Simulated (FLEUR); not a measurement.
# NaFeAs: a list in the functional, part 2 of 3

Two starts of NaFeAs are run at each set of the functional. What moves?

FLEUR MaX-R8.1; several functionals; all-electron FLAPW, Dirac cores, scalar-relativistic bands.

So far, largest spin moment in the muffin-tin sphere (μB): step 2 (rung 1 (LDA (VWN)), start ferro ++, LDA LAPW, FLEUR) 2.37; step 3 (rung 1 (LDA (VWN)), start antiferro +-, LDA LAPW, FLEUR) 2.11; step 4 (rung 2 (PBE), start ferro ++, PBE LAPW, FLEUR) 2.48; step 5 (rung 2 (PBE), start antiferro +-, PBE LAPW, FLEUR) 2.28; step 6 (rung 3 (PBEsol), start ferro ++, PBEsol LAPW, FLEUR) 2.47.

## Step 7: Set 3 (PBEsol), start antiferro +-

File inp.xml:

```
<?xml version="1.0" encoding="UTF-8" standalone="no"?>
<fleurInput fleurInputVersion="0.39">
   <comment>
      NaFeAs
   </comment>
   <calculationSetup>
      <cutoffs Kmax="3.6" Gmax="10.8" GmaxXC="10.8" numbands="0"/>
      <scfLoop itmax="90" minDistance="0.00002" maxIterBroyd="15" imix="Anderson" alpha="0.05" precondParam="0.0" spinf="2.0" sdNocoIR="T"/>
      <coreElectrons ctail="T" frcor="F" kcrel="0" coretail_lmax="0"/>
      <xcFunctional name="PBEs" relativisticCorrections="F"/>
      <magnetism jspins="2"/>
      <soc l_soc="F" theta="0.0" phi="0.0" spav="F"/>
      <expertModes spex="0" secvar="F"/>
      <geometryOptimization l_f="F" forcealpha="1.0" forcemix="BFGS" epsdisp="0.00001" epsforce="0.00001"/>
      <ldaU l_linMix="F" mixParam="0.05" spinf="1.0"/>
   </calculationSetup>
   <cell>
      <bzIntegration valenceElectrons="80.0" mode="hist" fermiSmearingEnergy="0.00110248">
         <kPointListSelection listName="default-1"/>
         <xi:include xmlns:xi="http://www.w3.org/2001/XInclude" href="kpts.xml"> </xi:include>
      </bzIntegration>
      <xi:include xmlns:xi="http://www.w3.org/2001/XInclude" href="sym.xml"> </xi:include>
      <bulkLattice scale="1.0">
         <bravaisMatrix>
            <row-1>    7.3260292394899773     0.0000000000000000     0.0000000000000000</row-1>
            <row-2>    0.0000000000000000     7.3260292394899773     0.0000000000000000</row-2>
            <row-3>    0.0000000000000000     0.0000000000000000    13.8368888134948911</row-3>
         </bravaisMatrix>
      </bulkLattice>
   </cell>
   <atomSpecies>
      <species name="Sodium (Na)" element="Na" atomicNumber="11">
         <mtSphere radius="2.8" gridPoints="925" logIncrement="0.012"/>
         <atomicCutoffs lmax="10" lnonsphr="8"/>
         <electronConfig flipSpins="F">
            <coreConfig>(1s1/2)</coreConfig>
            <valenceConfig>(2s1/2) (2p1/2) (2p3/2) (3s1/2)</valenceConfig>
            <stateOccupation state="(3s1/2)" spinUp="0.500000" spinDown="0.500000"/>
         </electronConfig>
         <energyParameters s="3" p="3" d="3" f="4"/>
         <lo type="SCLO" l="0" n="2" eDeriv="0"/>
         <lo type="SCLO" l="1" n="2" eDeriv="0"/>
      </species>
      <species name="Iron (Fe) 2.801" element="Fe" atomicNumber="26">
         <mtSphere radius="2.3" gridPoints="761" logIncrement="0.016"/>
         <atomicCutoffs lmax="8" lnonsphr="6"/>
         <electronConfig flipSpins="F">
            <coreConfig>(1s1/2) (2s1/2) (2p1/2) (2p3/2)</coreConfig>
            <valenceConfig>(3s1/2) (3p1/2) (3p3/2) (4s1/2) (3d3/2) (3d5/2)</valenceConfig>
            <stateOccupation state="(3d3/2)" spinUp="1.4005" spinDown="0.9995"/>
            <stateOccupation state="(3d5/2)" spinUp="3.0" spinDown="0.6"/>
         </electronConfig>
         <energyParameters s="4" p="4" d="3" f="4"/>
         <lo type="SCLO" l="0" n="3" eDeriv="0"/>
         <lo type="SCLO" l="1" n="3" eDeriv="0"/>
      </species>
      <species name="Iron (Fe) -2.801" element="Fe" atomicNumber="26">
         <mtSphere radius="2.3" gridPoints="761" logIncrement="0.016"/>
         <atomicCutoffs lmax="8" lnonsphr="6"/>
         <electronConfig flipSpins="F">
            <coreConfig>(1s1/2) (2s1/2) (2p1/2) (2p3/2)</coreConfig>
            <valenceConfig>(3s1/2) (3p1/2) (3p3/2) (4s1/2) (3d3/2) (3d5/2)</valenceConfig>
            <stateOccupation state="(3d3/2)" spinUp="0.9995" spinDown="1.4005"/>
            <stateOccupation state="(3d5/2)" spinUp="0.6" spinDown="3.0"/>
         </electronConfig>
         <energyParameters s="4" p="4" d="3" f="4"/>
         <lo type="SCLO" l="0" n="3" eDeriv="0"/>
         <lo type="SCLO" l="1" n="3" eDeriv="0"/>
      </species>
      <species name="Arsenic (As)" element="As" atomicNumber="33">
         <mtSphere radius="2.3" gridPoints="761" logIncrement="0.016"/>
         <atomicCutoffs lmax="8" lnonsphr="6"/>
         <electronConfig flipSpins="F">
            <coreConfig>(1s1/2) (2s1/2) (2p1/2) (2p3/2) (3s1/2) (3p1/2) (3p3/2)</coreConfig>
            <valenceConfig>(4s1/2) (3d3/2) (3d5/2) (4p1/2) (4p3/2)</valenceConfig>
            <stateOccupation state="(4p1/2)" spinUp="0.500000" spinDown="0.500000"/>
            <stateOccupation state="(4p3/2)" spinUp="1.000000" spinDown="1.000000"/>
         </electronConfig>
         <energyParameters s="4" p="4" d="3" f="4"/>
      </species>
   </atomSpecies>
   <atomGroups>
      <atomGroup species="Sodium (Na)">
         <relPos label="                   1">.0000000000 1.000/2.000 .3571843000</relPos>
         <relPos label="                   2">1.000/2.000 .0000000000 -.3571843000</relPos>
         <force calculate="T" relaxXYZ="TTT"/>
      </atomGroup>
      <atomGroup species="Iron (Fe) 2.801">
         <relPos label="                   3">.0000000000 .0000000000 .0000000000</relPos>
         <force calculate="T" relaxXYZ="TTT"/>
      </atomGroup>
      <atomGroup species="Iron (Fe) -2.801">
         <relPos label="                   4">1.000/2.000 1.000/2.000 .0000000000</relPos>
         <force calculate="T" relaxXYZ="TTT"/>
      </atomGroup>
      <atomGroup species="Arsenic (As)">
         <relPos label="                   5">1.000/2.000 .0000000000 .2137191700</relPos>
         <relPos label="                   6">.0000000000 1.000/2.000 -.2137191700</relPos>
         <force calculate="T" relaxXYZ="TTT"/>
      </atomGroup>
   </atomGroups>
   <output dos="F" band="F" slice="F">
      <bandDOS minEnergy="-.5*Htr" maxEnergy="0.5*Htr" sigma="0.015" storeEVData="T"/>
      <plotting iplot="0" polar="F">
         <plot TwoD="T" vec1="  1.0  0.0  0.0" vec2="  0.0  1.0  0.0" vec3="  0.0  0.0  1.0" zero="  0.0  0.0  0.0" file="plot"/>
      </plotting>
      <moessbauerParams electricFieldGradient="F" isomerShift="F" coreHyperfine="F" valenceHyperfine="F"/>
   </output>
</fleurInput>
```

File crystal.txt:

```
NaFeAs
&input film=F cartesian=F /
3.87676772000  0.00000000000  0.00000000000
0.00000000000  3.87676772000  0.00000000000
0.00000000000  0.00000000000  7.32216623000
1.8897261246
1.0 1.0 1.0

6
11 0.00000000000  0.50000000000  0.35718430000
11 0.50000000000  0.00000000000  0.64281570000
26 0.00000000000  0.00000000000  0.00000000000 : 2.801
26 0.50000000000  0.50000000000  0.00000000000 : -2.801
33 0.50000000000  0.00000000000  0.21371917000
33 0.00000000000  0.50000000000  0.78628083000

&kpt div1=8 div2=8 div3=4 gamma=T /
```

The run is started by

```console
> OMP_NUM_THREADS=1 inpgen -f crystal.txt > inpgen.log  # inp.xml is then edited as shown
> OMP_NUM_THREADS=1 mpirun -n 4 fleur_MPI > fleur.log
```

The job ended after 8.5 min (4 MPI ranks of Arm Neoverse N1, shared host; peak memory 0.5 GiB).

Numbers from this step:

```
free energy                                                       : -200994.7927 eV
program's band gap on this mesh (in a metal only a level spacing) : 0.008886 eV
magnetization                                                     : 0 μB
final state                                                       : antiferromagnetic
largest moment                                                    : 2.263 μB
```

This start lies -47.6 meV a seeded atom from the first, a change of -0.8 meV since set 2; its largest moment is 2.26 μB.

## Step 8: Set 4 (revPBE), start ferro ++

inp.xml, as its differences from that of step 7:

```diff
@@ -9,3 +9,3 @@
       <coreElectrons ctail="T" frcor="F" kcrel="0" coretail_lmax="0"/>
-      <xcFunctional name="PBEs" relativisticCorrections="F"/>
+      <xcFunctional name="rpbe" relativisticCorrections="F"/>
       <magnetism jspins="2"/>
@@ -56,15 +56,2 @@
       </species>
-      <species name="Iron (Fe) -2.801" element="Fe" atomicNumber="26">
-         <mtSphere radius="2.3" gridPoints="761" logIncrement="0.016"/>
-         <atomicCutoffs lmax="8" lnonsphr="6"/>
-         <electronConfig flipSpins="F">
-            <coreConfig>(1s1/2) (2s1/2) (2p1/2) (2p3/2)</coreConfig>
-            <valenceConfig>(3s1/2) (3p1/2) (3p3/2) (4s1/2) (3d3/2) (3d5/2)</valenceConfig>
-            <stateOccupation state="(3d3/2)" spinUp="0.9995" spinDown="1.4005"/>
-            <stateOccupation state="(3d5/2)" spinUp="0.6" spinDown="3.0"/>
-         </electronConfig>
-         <energyParameters s="4" p="4" d="3" f="4"/>
-         <lo type="SCLO" l="0" n="3" eDeriv="0"/>
-         <lo type="SCLO" l="1" n="3" eDeriv="0"/>
-      </species>
       <species name="Arsenic (As)" element="As" atomicNumber="33">
@@ -83,4 +70,4 @@
       <atomGroup species="Sodium (Na)">
-         <relPos label="                   1">.0000000000 1.000/2.000 .3571843000</relPos>
-         <relPos label="                   2">1.000/2.000 .0000000000 -.3571843000</relPos>
+         <relPos label="                   1">-1.000/4.000 1.000/4.000 .3571843000</relPos>
+         <relPos label="                   2">1.000/4.000 -1.000/4.000 -.3571843000</relPos>
          <force calculate="T" relaxXYZ="TTT"/>
@@ -88,7 +75,4 @@
       <atomGroup species="Iron (Fe) 2.801">
-         <relPos label="                   3">.0000000000 .0000000000 .0000000000</relPos>
-         <force calculate="T" relaxXYZ="TTT"/>
-      </atomGroup>
-      <atomGroup species="Iron (Fe) -2.801">
-         <relPos label="                   4">1.000/2.000 1.000/2.000 .0000000000</relPos>
+         <relPos label="                   3">-1.000/4.000 -1.000/4.000 .0000000000</relPos>
+         <relPos label="                   4">1.000/4.000 1.000/4.000 .0000000000</relPos>
          <force calculate="T" relaxXYZ="TTT"/>
@@ -96,4 +80,4 @@
       <atomGroup species="Arsenic (As)">
-         <relPos label="                   5">1.000/2.000 .0000000000 .2137191700</relPos>
-         <relPos label="                   6">.0000000000 1.000/2.000 -.2137191700</relPos>
+         <relPos label="                   5">1.000/4.000 -1.000/4.000 .2137191700</relPos>
+         <relPos label="                   6">-1.000/4.000 1.000/4.000 -.2137191700</relPos>
          <force calculate="T" relaxXYZ="TTT"/>
```

crystal.txt, as its differences from that of step 7:

```diff
@@ -12,3 +12,3 @@
 26 0.00000000000  0.00000000000  0.00000000000 : 2.801
-26 0.50000000000  0.50000000000  0.00000000000 : -2.801
+26 0.50000000000  0.50000000000  0.00000000000 : 2.801
 33 0.50000000000  0.00000000000  0.21371917000
```

Run time: 3.4 min. Hardware: 4 MPI ranks; peak memory 0.37 GiB; 14 min of CPU time.

Numbers from this step:

| Quantity | Value |
| --- | --- |
| free energy | -201184.4891 eV |
| program's band gap on this mesh (in a metal only a level spacing) | 0.001037 eV |
| magnetization | 4.993 μB |
| final state | ferromagnetic, with opposed induced moments |
| largest moment | 2.509 μB |

The largest moment moves by +0.04 μB from set 3, at 0.97 times its CPU time.

## Step 9: Set 4 (revPBE), start antiferro +-

inp.xml, as its differences from that of step 8:

```diff
@@ -56,2 +56,15 @@
       </species>
+      <species name="Iron (Fe) -2.801" element="Fe" atomicNumber="26">
+         <mtSphere radius="2.3" gridPoints="761" logIncrement="0.016"/>
+         <atomicCutoffs lmax="8" lnonsphr="6"/>
+         <electronConfig flipSpins="F">
+            <coreConfig>(1s1/2) (2s1/2) (2p1/2) (2p3/2)</coreConfig>
+            <valenceConfig>(3s1/2) (3p1/2) (3p3/2) (4s1/2) (3d3/2) (3d5/2)</valenceConfig>
+            <stateOccupation state="(3d3/2)" spinUp="0.9995" spinDown="1.4005"/>
+            <stateOccupation state="(3d5/2)" spinUp="0.6" spinDown="3.0"/>
+         </electronConfig>
+         <energyParameters s="4" p="4" d="3" f="4"/>
+         <lo type="SCLO" l="0" n="3" eDeriv="0"/>
+         <lo type="SCLO" l="1" n="3" eDeriv="0"/>
+      </species>
       <species name="Arsenic (As)" element="As" atomicNumber="33">
@@ -70,4 +83,4 @@
       <atomGroup species="Sodium (Na)">
-         <relPos label="                   1">-1.000/4.000 1.000/4.000 .3571843000</relPos>
-         <relPos label="                   2">1.000/4.000 -1.000/4.000 -.3571843000</relPos>
+         <relPos label="                   1">.0000000000 1.000/2.000 .3571843000</relPos>
+         <relPos label="                   2">1.000/2.000 .0000000000 -.3571843000</relPos>
          <force calculate="T" relaxXYZ="TTT"/>
@@ -75,4 +88,7 @@
       <atomGroup species="Iron (Fe) 2.801">
-         <relPos label="                   3">-1.000/4.000 -1.000/4.000 .0000000000</relPos>
-         <relPos label="                   4">1.000/4.000 1.000/4.000 .0000000000</relPos>
+         <relPos label="                   3">.0000000000 .0000000000 .0000000000</relPos>
+         <force calculate="T" relaxXYZ="TTT"/>
+      </atomGroup>
+      <atomGroup species="Iron (Fe) -2.801">
+         <relPos label="                   4">1.000/2.000 1.000/2.000 .0000000000</relPos>
          <force calculate="T" relaxXYZ="TTT"/>
@@ -80,4 +96,4 @@
       <atomGroup species="Arsenic (As)">
-         <relPos label="                   5">1.000/4.000 -1.000/4.000 .2137191700</relPos>
-         <relPos label="                   6">-1.000/4.000 1.000/4.000 -.2137191700</relPos>
+         <relPos label="                   5">1.000/2.000 .0000000000 .2137191700</relPos>
+         <relPos label="                   6">.0000000000 1.000/2.000 -.2137191700</relPos>
          <force calculate="T" relaxXYZ="TTT"/>
```

crystal.txt, as its differences from that of step 8:

```diff
@@ -12,3 +12,3 @@
 26 0.00000000000  0.00000000000  0.00000000000 : 2.801
-26 0.50000000000  0.50000000000  0.00000000000 : 2.801
+26 0.50000000000  0.50000000000  0.00000000000 : -2.801
 33 0.50000000000  0.00000000000  0.21371917000
```

It took 10 min on 4 MPI ranks; peak memory 0.5 GiB; 42 min of CPU time.

Read from the output:

| Quantity | Value |
| --- | --- |
| free energy | -201184.5788 eV |
| program's band gap on this mesh (in a metal only a level spacing) | 0.006483 eV |
| magnetization | 0 μB |
| final state | antiferromagnetic |
| largest moment | 2.325 μB |

This start lies -44.9 meV a seeded atom from the first, a change of +2.8 meV since set 3; its largest moment is 2.33 μB.

## Step 10: Set 5 (Wu-Cohen GGA), start ferro ++

inp.xml, as its differences from that of step 9:

```diff
@@ -9,3 +9,3 @@
       <coreElectrons ctail="T" frcor="F" kcrel="0" coretail_lmax="0"/>
-      <xcFunctional name="rpbe" relativisticCorrections="F"/>
+      <xcFunctional name="wc" relativisticCorrections="F"/>
       <magnetism jspins="2"/>
@@ -56,15 +56,2 @@
       </species>
-      <species name="Iron (Fe) -2.801" element="Fe" atomicNumber="26">
-         <mtSphere radius="2.3" gridPoints="761" logIncrement="0.016"/>
-         <atomicCutoffs lmax="8" lnonsphr="6"/>
-         <electronConfig flipSpins="F">
-            <coreConfig>(1s1/2) (2s1/2) (2p1/2) (2p3/2)</coreConfig>
-            <valenceConfig>(3s1/2) (3p1/2) (3p3/2) (4s1/2) (3d3/2) (3d5/2)</valenceConfig>
-            <stateOccupation state="(3d3/2)" spinUp="0.9995" spinDown="1.4005"/>
-            <stateOccupation state="(3d5/2)" spinUp="0.6" spinDown="3.0"/>
-         </electronConfig>
-         <energyParameters s="4" p="4" d="3" f="4"/>
-         <lo type="SCLO" l="0" n="3" eDeriv="0"/>
-         <lo type="SCLO" l="1" n="3" eDeriv="0"/>
-      </species>
       <species name="Arsenic (As)" element="As" atomicNumber="33">
@@ -83,4 +70,4 @@
       <atomGroup species="Sodium (Na)">
-         <relPos label="                   1">.0000000000 1.000/2.000 .3571843000</relPos>
-         <relPos label="                   2">1.000/2.000 .0000000000 -.3571843000</relPos>
+         <relPos label="                   1">-1.000/4.000 1.000/4.000 .3571843000</relPos>
+         <relPos label="                   2">1.000/4.000 -1.000/4.000 -.3571843000</relPos>
          <force calculate="T" relaxXYZ="TTT"/>
@@ -88,7 +75,4 @@
       <atomGroup species="Iron (Fe) 2.801">
-         <relPos label="                   3">.0000000000 .0000000000 .0000000000</relPos>
-         <force calculate="T" relaxXYZ="TTT"/>
-      </atomGroup>
-      <atomGroup species="Iron (Fe) -2.801">
-         <relPos label="                   4">1.000/2.000 1.000/2.000 .0000000000</relPos>
+         <relPos label="                   3">-1.000/4.000 -1.000/4.000 .0000000000</relPos>
+         <relPos label="                   4">1.000/4.000 1.000/4.000 .0000000000</relPos>
          <force calculate="T" relaxXYZ="TTT"/>
@@ -96,4 +80,4 @@
       <atomGroup species="Arsenic (As)">
-         <relPos label="                   5">1.000/2.000 .0000000000 .2137191700</relPos>
-         <relPos label="                   6">.0000000000 1.000/2.000 -.2137191700</relPos>
+         <relPos label="                   5">1.000/4.000 -1.000/4.000 .2137191700</relPos>
+         <relPos label="                   6">-1.000/4.000 1.000/4.000 -.2137191700</relPos>
          <force calculate="T" relaxXYZ="TTT"/>
```

crystal.txt, as its differences from that of step 9:

```diff
@@ -12,3 +12,3 @@
 26 0.00000000000  0.00000000000  0.00000000000 : 2.801
-26 0.50000000000  0.50000000000  0.00000000000 : -2.801
+26 0.50000000000  0.50000000000  0.00000000000 : 2.801
 33 0.50000000000  0.00000000000  0.21371917000
```

Run time: 3.6 min. Hardware: 4 MPI ranks; peak memory 0.37 GiB.

Read from the output:

| Quantity | Value |
| --- | --- |
| free energy | -201108.2628 eV |
| program's band gap on this mesh (in a metal only a level spacing) | 0.008491 eV |
| magnetization | 4.889 μB |
| final state | ferromagnetic, with opposed induced moments |
| largest moment | 2.442 μB |

The largest moment moves by -0.07 μB from set 4, at 1.0 times its CPU time.

## Step 11: Set 5 (Wu-Cohen GGA), start antiferro +-

inp.xml, as its differences from that of step 10:

```diff
@@ -56,2 +56,15 @@
       </species>
+      <species name="Iron (Fe) -2.801" element="Fe" atomicNumber="26">
+         <mtSphere radius="2.3" gridPoints="761" logIncrement="0.016"/>
+         <atomicCutoffs lmax="8" lnonsphr="6"/>
+         <electronConfig flipSpins="F">
+            <coreConfig>(1s1/2) (2s1/2) (2p1/2) (2p3/2)</coreConfig>
+            <valenceConfig>(3s1/2) (3p1/2) (3p3/2) (4s1/2) (3d3/2) (3d5/2)</valenceConfig>
+            <stateOccupation state="(3d3/2)" spinUp="0.9995" spinDown="1.4005"/>
+            <stateOccupation state="(3d5/2)" spinUp="0.6" spinDown="3.0"/>
+         </electronConfig>
+         <energyParameters s="4" p="4" d="3" f="4"/>
+         <lo type="SCLO" l="0" n="3" eDeriv="0"/>
+         <lo type="SCLO" l="1" n="3" eDeriv="0"/>
+      </species>
       <species name="Arsenic (As)" element="As" atomicNumber="33">
@@ -70,4 +83,4 @@
       <atomGroup species="Sodium (Na)">
-         <relPos label="                   1">-1.000/4.000 1.000/4.000 .3571843000</relPos>
-         <relPos label="                   2">1.000/4.000 -1.000/4.000 -.3571843000</relPos>
+         <relPos label="                   1">.0000000000 1.000/2.000 .3571843000</relPos>
+         <relPos label="                   2">1.000/2.000 .0000000000 -.3571843000</relPos>
          <force calculate="T" relaxXYZ="TTT"/>
@@ -75,4 +88,7 @@
       <atomGroup species="Iron (Fe) 2.801">
-         <relPos label="                   3">-1.000/4.000 -1.000/4.000 .0000000000</relPos>
-         <relPos label="                   4">1.000/4.000 1.000/4.000 .0000000000</relPos>
+         <relPos label="                   3">.0000000000 .0000000000 .0000000000</relPos>
+         <force calculate="T" relaxXYZ="TTT"/>
+      </atomGroup>
+      <atomGroup species="Iron (Fe) -2.801">
+         <relPos label="                   4">1.000/2.000 1.000/2.000 .0000000000</relPos>
          <force calculate="T" relaxXYZ="TTT"/>
@@ -80,4 +96,4 @@
       <atomGroup species="Arsenic (As)">
-         <relPos label="                   5">1.000/4.000 -1.000/4.000 .2137191700</relPos>
-         <relPos label="                   6">-1.000/4.000 1.000/4.000 -.2137191700</relPos>
+         <relPos label="                   5">1.000/2.000 .0000000000 .2137191700</relPos>
+         <relPos label="                   6">.0000000000 1.000/2.000 -.2137191700</relPos>
          <force calculate="T" relaxXYZ="TTT"/>
```

crystal.txt, as its differences from that of step 10:

```diff
@@ -12,3 +12,3 @@
 26 0.00000000000  0.00000000000  0.00000000000 : 2.801
-26 0.50000000000  0.50000000000  0.00000000000 : 2.801
+26 0.50000000000  0.50000000000  0.00000000000 : -2.801
 33 0.50000000000  0.00000000000  0.21371917000
```

Elapsed: 10 min, on 4 MPI ranks; peak memory 0.5 GiB.

This step gave:

- free energy: -201108.3707 eV
- program's band gap on this mesh (in a metal only a level spacing): 0.005639 eV
- magnetization: 0 μB
- final state: antiferromagnetic
- largest moment: 2.231 μB

This start lies -54.0 meV a seeded atom from the first, a change of -9.1 meV since set 4; its largest moment is 2.23 μB.

[end of part 2 of 3]

[Logs and program files are shortened in this print: banners, set-up blocks, solver, clock and traceback lines can be left out without a mark of their own.]

[Logs are printed without paths, hosts, clocks, repeated set-up lines and the standing remarks that a program may print on its own settings, such as how far it seeks lower states.]

[Hosts, paths, dates, database ids (printed as entryN), source tags and the programs' standing remarks are cut or masked in the printed files.]

[Where a cell is said to come from a database of computed structures, the database is the Materials Project.]
